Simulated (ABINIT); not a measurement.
## Calcium (Fm-3m): phonons and their coupling to the electrons

Aim: phonons of metallic Calcium (Fm-3m) and how strongly they couple to the electrons.

Method: DFT LDA, scalar-relativistic, plane waves, PseudoDojo norm-conserving pseudopotentials, in ABINIT 10.8.3.

## Step 1: Starting point

Symmetry: Fm-3m, No. 225, cubic system. Conventional cell: a = 5.588 Å, b = 5.588 Å, c = 5.588 Å, α = 90.00°, β = 90.00°, γ = 90.00°. Ca has 12 Ca at 3.95 Å nearest.

## Step 2: A first look

A first run with smearing and empty bands tells whether the crystal has a gap, which decides between fixed occupations and smearing later on.

The input, probe.abi:

```
# ground state
tolvrs 1.0d-08
prtden 1
prtwf 1

# basis, mesh and filling
ecut 30.0
ngkpt 6 6 6
nshiftk 1
shiftk 0.0 0.0 0.0
istwfk *1
occopt 7
tsmear 0.005
nband 11
nstep 100
diemac 9.0
prtebands 0
prtgsr 0

# cell and atoms
acell 7.467433318 7.467433318 7.467433318
rprim 
    0.0 0.7071067812 0.7071067812
    0.7071067812 0.0 0.7071067812
    0.7071067812 0.7071067812 0.0
ntypat 1
znucl 20
natom 1
typat 1
xred 
    0.0 0.0 0.0
pp_dirpath "./pseudo"
pseudos "Ca.upf"
```

On the command line:

```
$ OMP_NUM_THREADS=1 mpirun -n 4 abinit probe.abi > probe.log
```

Numbers of over 12 decimals in the logs are rounded to 6 here.

probe.abo, the main output file:

```text
[banners, grids, parts of the stress and lines that vanish by symmetry left out]
- input  file    -> probe.abi
- output file    -> probe.abo
- root for input  files -> probei
[...]
Symmetries : space group Fm -3 m (#225); Bravais cF (face-center cubic)
[...]
mpw =        2332          nfft =       64000          nkpt =          16
[...]
== DATASET  1 ==================================================================
[...]
cutoff_energies: {ecut:  30.0, pawecutdg:  -1.0, }
[...]
ETOT  1  -38.659611376404    -3.866E+01 1.039E-01 8.422E-01
 ETOT  2  -38.671761114332    -1.215E-02 2.269E-02 6.364E-02
 ETOT  3  -38.671766558423    -5.444E-06 4.808E-03 8.827E-03
 ETOT  4  -38.671767458796    -9.004E-07 1.281E-03 2.905E-04
 ETOT  5  -38.671767493099    -3.430E-08 6.448E-04 2.291E-06
 ETOT  6  -38.671767493336    -2.362E-10 3.030E-04 7.911E-08
 ETOT  7  -38.671767493343    -7.695E-12 6.980E-05 1.036E-09
 At SCF step    7       vres2   =  1.04E-09 < tolvrs=  1.00E-08 =>converged.
[...]
sigma(1 1)=  7.79387327E-05  sigma(3 2)=  0.00000000E+00
  sigma(2 2)=  7.79387327E-05  sigma(3 1)=  0.00000000E+00
  sigma(3 3)=  7.79387327E-05  sigma(2 1)=  0.00000000E+00
[...]
convergence: {deltae: -7.695E-12, res2:  1.036E-09, residm:  6.980E-05, diffor: null, }
etotal    :  -3.86717675E+01
[...]
sigma(1 1)=  7.79387327E-05  sigma(3 2)=  0.00000000E+00
  sigma(2 2)=  7.79387327E-05  sigma(3 1)=  0.00000000E+00
  sigma(3 3)=  7.79387327E-05  sigma(2 1)=  0.00000000E+00
[...]
- sigma(1 1)=  2.29303668E+00  sigma(3 2)=  0.00000000E+00
- sigma(2 2)=  2.29303668E+00  sigma(3 1)=  0.00000000E+00
- sigma(3 3)=  2.29303668E+00  sigma(2 1)=  0.00000000E+00
[...]
fcart     -0.0000000000E+00 -0.0000000000E+00 -0.0000000000E+00
           strten      7.7938732651E-05  7.7938732651E-05  7.7938732651E-05
================================================================================

[key lines of the parts left out:]
pressure_GPa:  -2.2930E+00
```

The job ended after 4.2 s (4 MPI ranks of Arm Neoverse V1, shared host).

Numbers from this step:

- volume per atom: 43.63 Å³
- pressure: -2.293 GPa
- gap on the k-mesh: 0 eV

No gap opens on this mesh, so smearing is kept; the printed pressure holds the stress of the finite basis too.

## Step 3: Relaxation

The harmonic expansion needs vanishing forces, and a free crystal bears no stress, so cell and atoms are brought to rest. Stress is more sensitive to the basis than forces are: the last 3 Ha under the cutoff are smoothed with ecutsm, and the cutoff is raised above that of the later runs.

The input, relax.abi:

```
# relaxation
ionmov 2
optcell 2
dilatmx 1.08
ntime 40
tolmxf 1.0d-05
tolvrs 1.0d-14
prtwf 0
prtden 0
chksymtnons 0

# basis, mesh and filling
ecut 38.0
ecutsm 3.0
ngkpt 8 8 8
nshiftk 1
shiftk 0.0 0.0 0.0
istwfk *1
occopt 7
tsmear 0.01
nband 11
nstep 100
diemac 1000000.0
prtebands 0
prtgsr 0

# cell and atoms
acell 7.467433318 7.467433318 7.467433318
rprim 
    0.0 0.7071067812 0.7071067812
    0.7071067812 0.0 0.7071067812
    0.7071067812 0.7071067812 0.0
ntypat 1
znucl 20
natom 1
typat 1
xred 
    0.0 0.0 0.0
pp_dirpath "./pseudo"
pseudos "Ca.upf"
```

On the command line:

```
$ OMP_NUM_THREADS=1 mpirun -n 4 abinit relax.abi > relax.log
```

relax.abo, the main output file:

```text
[banners, grids, parts of the stress and lines that vanish by symmetry left out]
- input  file    -> relax.abi
- output file    -> relax.abo
- root for input  files -> relaxi
[...]
Symmetries : space group Fm -3 m (#225); Bravais cF (face-center cubic)
[...]
mpw =        4184          nfft =      110592          nkpt =          29
[...]
== DATASET  1 ==================================================================
[...]
cutoff_energies: {ecut:  38.0, pawecutdg:  -1.0, }
[...]
ETOT  1  -38.659914023972    -3.866E+01 8.644E-02 1.641E+00
 ETOT  2  -38.673321324406    -1.341E-02 7.949E-03 1.414E-01
 ETOT  3  -38.673333406297    -1.208E-05 4.249E-03 3.512E-02
 ETOT  4  -38.673335004893    -1.599E-06 8.551E-04 1.486E-04
 ETOT  5  -38.673335023878    -1.898E-08 4.411E-04 9.628E-06
[...]
At SCF step   10       vres2   =  6.42E-16 < tolvrs=  1.00E-14 =>converged.
[...]
sigma(1 1)=  7.18072172E-05  sigma(3 2)=  0.00000000E+00
  sigma(2 2)=  7.18072172E-05  sigma(3 1)=  0.00000000E+00
  sigma(3 3)=  7.18072172E-05  sigma(2 1)=  0.00000000E+00
[...]
convergence: {deltae:  3.190E-12, res2:  6.421E-16, residm:  1.497E-04, diffor: null, }
etotal    :  -3.86733350E+01
[...]
ETOT  1  -38.673259999882    -3.867E+01 1.688E-04 3.344E+00
[...]
At SCF step    9       vres2   =  3.16E-15 < tolvrs=  1.00E-14 =>converged.
[...]
sigma(1 1)=  6.91270128E-05  sigma(3 2)=  0.00000000E+00
  sigma(2 2)=  6.91270128E-05  sigma(3 1)=  0.00000000E+00
  sigma(3 3)=  6.91270128E-05  sigma(2 1)=  0.00000000E+00
[...]
convergence: {deltae:  5.329E-13, res2:  3.155E-15, residm:  1.273E-05, diffor: null, }
etotal    :  -3.86734688E+01
[...]
ETOT  1  -38.489239825852    -3.849E+01 4.969E-01 2.201E+03
[...]
At SCF step   10       vres2   =  6.25E-15 < tolvrs=  1.00E-14 =>converged.
[...]
sigma(1 1)= -1.14788075E-05  sigma(3 2)=  0.00000000E+00
  sigma(2 2)= -1.14788075E-05  sigma(3 1)=  0.00000000E+00
  sigma(3 3)= -1.14788075E-05  sigma(2 1)=  0.00000000E+00
[...]
convergence: {deltae: -1.208E-12, res2:  6.254E-15, residm:  9.052E-04, diffor: null, }
etotal    :  -3.86747859E+01
[...]
ETOT  1  -38.673367389081    -3.867E+01 6.606E-04 2.606E+01
[...]
At SCF step   10       vres2   =  6.26E-17 < tolvrs=  1.00E-14 =>converged.
[...]
sigma(1 1)=  1.20305106E-06  sigma(3 2)=  0.00000000E+00
  sigma(2 2)=  1.20305106E-06  sigma(3 1)=  0.00000000E+00
  sigma(3 3)=  1.20305106E-06  sigma(2 1)=  0.00000000E+00
[...]
convergence: {deltae:  1.265E-12, res2:  6.262E-17, residm:  3.333E-06, diffor: null, }
etotal    :  -3.86748100E+01
[...]
ETOT  1  -38.674795963947    -3.867E+01 2.862E-06 2.472E-01
[...]
ETOT  8  -38.674810288087     4.640E-12 4.839E-07 3.557E-14
 ETOT  9  -38.674810288089    -2.231E-12 2.408E-07 7.110E-17
 At SCF step    9       vres2   =  7.11E-17 < tolvrs=  1.00E-14 =>converged.
[...]
sigma(1 1)=  1.52850367E-08  sigma(3 2)=  0.00000000E+00
  sigma(2 2)=  1.52850367E-08  sigma(3 1)=  0.00000000E+00
  sigma(3 3)=  1.52850367E-08  sigma(2 1)=  0.00000000E+00
[...]
convergence: {deltae: -2.231E-12, res2:  7.110E-17, residm:  2.408E-07, diffor: null, }
etotal    :  -3.86748103E+01
[...]
At Broyd/MD step   5, gradients are converged :
[...]
sigma(1 1)=  1.52850367E-08  sigma(3 2)=  0.00000000E+00
  sigma(2 2)=  1.52850367E-08  sigma(3 1)=  0.00000000E+00
  sigma(3 3)=  1.52850367E-08  sigma(2 1)=  0.00000000E+00
[...]
- sigma(1 1)=  4.49701305E-04  sigma(3 2)=  0.00000000E+00
- sigma(2 2)=  4.49701305E-04  sigma(3 1)=  0.00000000E+00
- sigma(3 3)=  4.49701305E-04  sigma(2 1)=  0.00000000E+00
[...]
fcart     -0.0000000000E+00 -0.0000000000E+00 -0.0000000000E+00
           strten      1.5285036686E-08  1.5285036686E-08  1.5285036685E-08
================================================================================

[key lines of the parts left out:]
pressure_GPa:  -4.4970E-04
Total energy (etotal) [Ha]= -3.86748102880894E+01
```

The job ended after 52 s (4 MPI ranks; 3.5 min of CPU time).

The steps of the relaxation:

| step | energy less that of the first step (eV) | largest force (eV/Å) | volume (Å³) |
| --- | --- | --- | --- |
| 1 | 0.0000 | 0.0000 | 43.63 |
| 2 | -0.0036 | 0.0000 | 43.35 |
| 3 | -0.0395 | 0.0000 | 37.47 |
| 4 | -0.0401 | 0.0000 | 38.18 |
| 5 | -0.0401 | 0.0000 | 38.11 |

| conventional cell, symmetrised | before | after | change |
| --- | --- | --- | --- |
| a (Å) | 5.588 | 5.342 | -4.4 % |
| b (Å) | 5.588 | 5.342 | -4.4 % |
| c (Å) | 5.588 | 5.342 | -4.4 % |
| volume (Å³/atom) | 43.63 | 38.11 | -12.7 % |

Final coordinates:

```xyz
1
Lattice="0.0000 2.6709 2.6709 2.6709 0.0000 2.6709 2.6709 2.6709 0.0000" Properties=species:S:1:pos:R:3 pbc="T T T"
Ca    0.0000    0.0000    0.0000
```

Read from the output:

```
volume per atom : 38.11 Å³
pressure        : -4.50e-4 GPa
```

The volume changes by -12.7 % in this run and stands -12.7 % from the first cell.

## Step 4: Ground state

The response is built on these wavefunctions, so the potential is converged far more tightly than an energy would need. Smearing stays on, as the first look found no gap above 0.3 eV.

The input, gs.abi:

```
# ground state
tolvrs 1.0d-16
prtden 1
prtwf 1

# basis, mesh and filling
ecut 30.0
ngkpt 8 8 8
nshiftk 1
shiftk 0.0 0.0 0.0
istwfk *1
occopt 7
tsmear 0.01
nband 11
nstep 100
diemac 1000000.0
prtebands 0
prtgsr 0

# cell and atoms
acell 7.137991092 7.137991092 7.137991092
rprim 
    0.0 0.7071067812 0.7071067812
    0.7071067812 0.0 0.7071067812
    0.7071067812 0.7071067812 0.0
ntypat 1
znucl 20
natom 1
typat 1
xred 
    0.0 0.0 0.0
pp_dirpath "./pseudo"
pseudos "Ca.upf"
```

On the command line:

```
$ OMP_NUM_THREADS=1 mpirun -n 4 abinit gs.abi > gs.log
```

gs.abo, the main output file:

```text
[banners, grids, parts of the stress and lines that vanish by symmetry left out]
- input  file    -> gs.abi
- output file    -> gs.abo
- root for input  files -> gsi
[...]
Symmetries : space group Fm -3 m (#225); Bravais cF (face-center cubic)
[...]
mpw =        2044          nfft =       46656          nkpt =          29
[...]
== DATASET  1 ==================================================================
[...]
cutoff_energies: {ecut:  30.0, pawecutdg:  -1.0, }
[...]
ETOT  1  -38.662743703491    -3.866E+01 1.229E-01 6.738E-01
 ETOT  2  -38.674680849158    -1.194E-02 5.773E-03 5.820E-02
 ETOT  3  -38.674685898986    -5.050E-06 3.048E-03 6.067E-03
 ETOT  4  -38.674686553944    -6.550E-07 9.399E-04 2.056E-04
 ETOT  5  -38.674686584216    -3.027E-08 5.408E-04 4.973E-06
[...]
ETOT  9  -38.674686584681    -1.407E-12 5.178E-05 6.503E-14
 ETOT 10  -38.674686584679     1.521E-12 3.160E-05 1.703E-17
 At SCF step   10       vres2   =  1.70E-17 < tolvrs=  1.00E-16 =>converged.
[...]
sigma(1 1)=  5.60024755E-06  sigma(3 2)=  0.00000000E+00
  sigma(2 2)=  5.60024755E-06  sigma(3 1)=  0.00000000E+00
  sigma(3 3)=  5.60024755E-06  sigma(2 1)=  0.00000000E+00
[...]
convergence: {deltae:  1.521E-12, res2:  1.703E-17, residm:  3.160E-05, diffor: null, }
etotal    :  -3.86746866E+01
[...]
sigma(1 1)=  5.60024755E-06  sigma(3 2)=  0.00000000E+00
  sigma(2 2)=  5.60024755E-06  sigma(3 1)=  0.00000000E+00
  sigma(3 3)=  5.60024755E-06  sigma(2 1)=  0.00000000E+00
[...]
- sigma(1 1)=  1.64764971E-01  sigma(3 2)=  0.00000000E+00
- sigma(2 2)=  1.64764971E-01  sigma(3 1)=  0.00000000E+00
- sigma(3 3)=  1.64764971E-01  sigma(2 1)=  0.00000000E+00
[...]
fcart     -0.0000000000E+00 -0.0000000000E+00 -0.0000000000E+00
           strten      5.6002475501E-06  5.6002475501E-06  5.6002475501E-06
================================================================================

[key lines of the parts left out:]
pressure_GPa:  -1.6476E-01
```

The job ended after 6.8 s (4 MPI ranks).

This step gave:

- pressure: -0.1648 GPa

The cell stands at -0.16 GPa: the relaxation ran with a smoothed and higher cutoff, and the difference is a stress of the finite basis.

(Part 1 of 5 ends here.)

[Host names and launcher messages were left out of these logs when they were recorded.]

[Logs are printed without paths, hosts, clocks, repeated set-up lines and the standing remarks that a program may print on its own settings, such as how far it seeks lower states.]

[Hosts, paths, dates, database ids (printed as entryN), source tags and the programs' standing remarks are cut or masked in the printed files.]
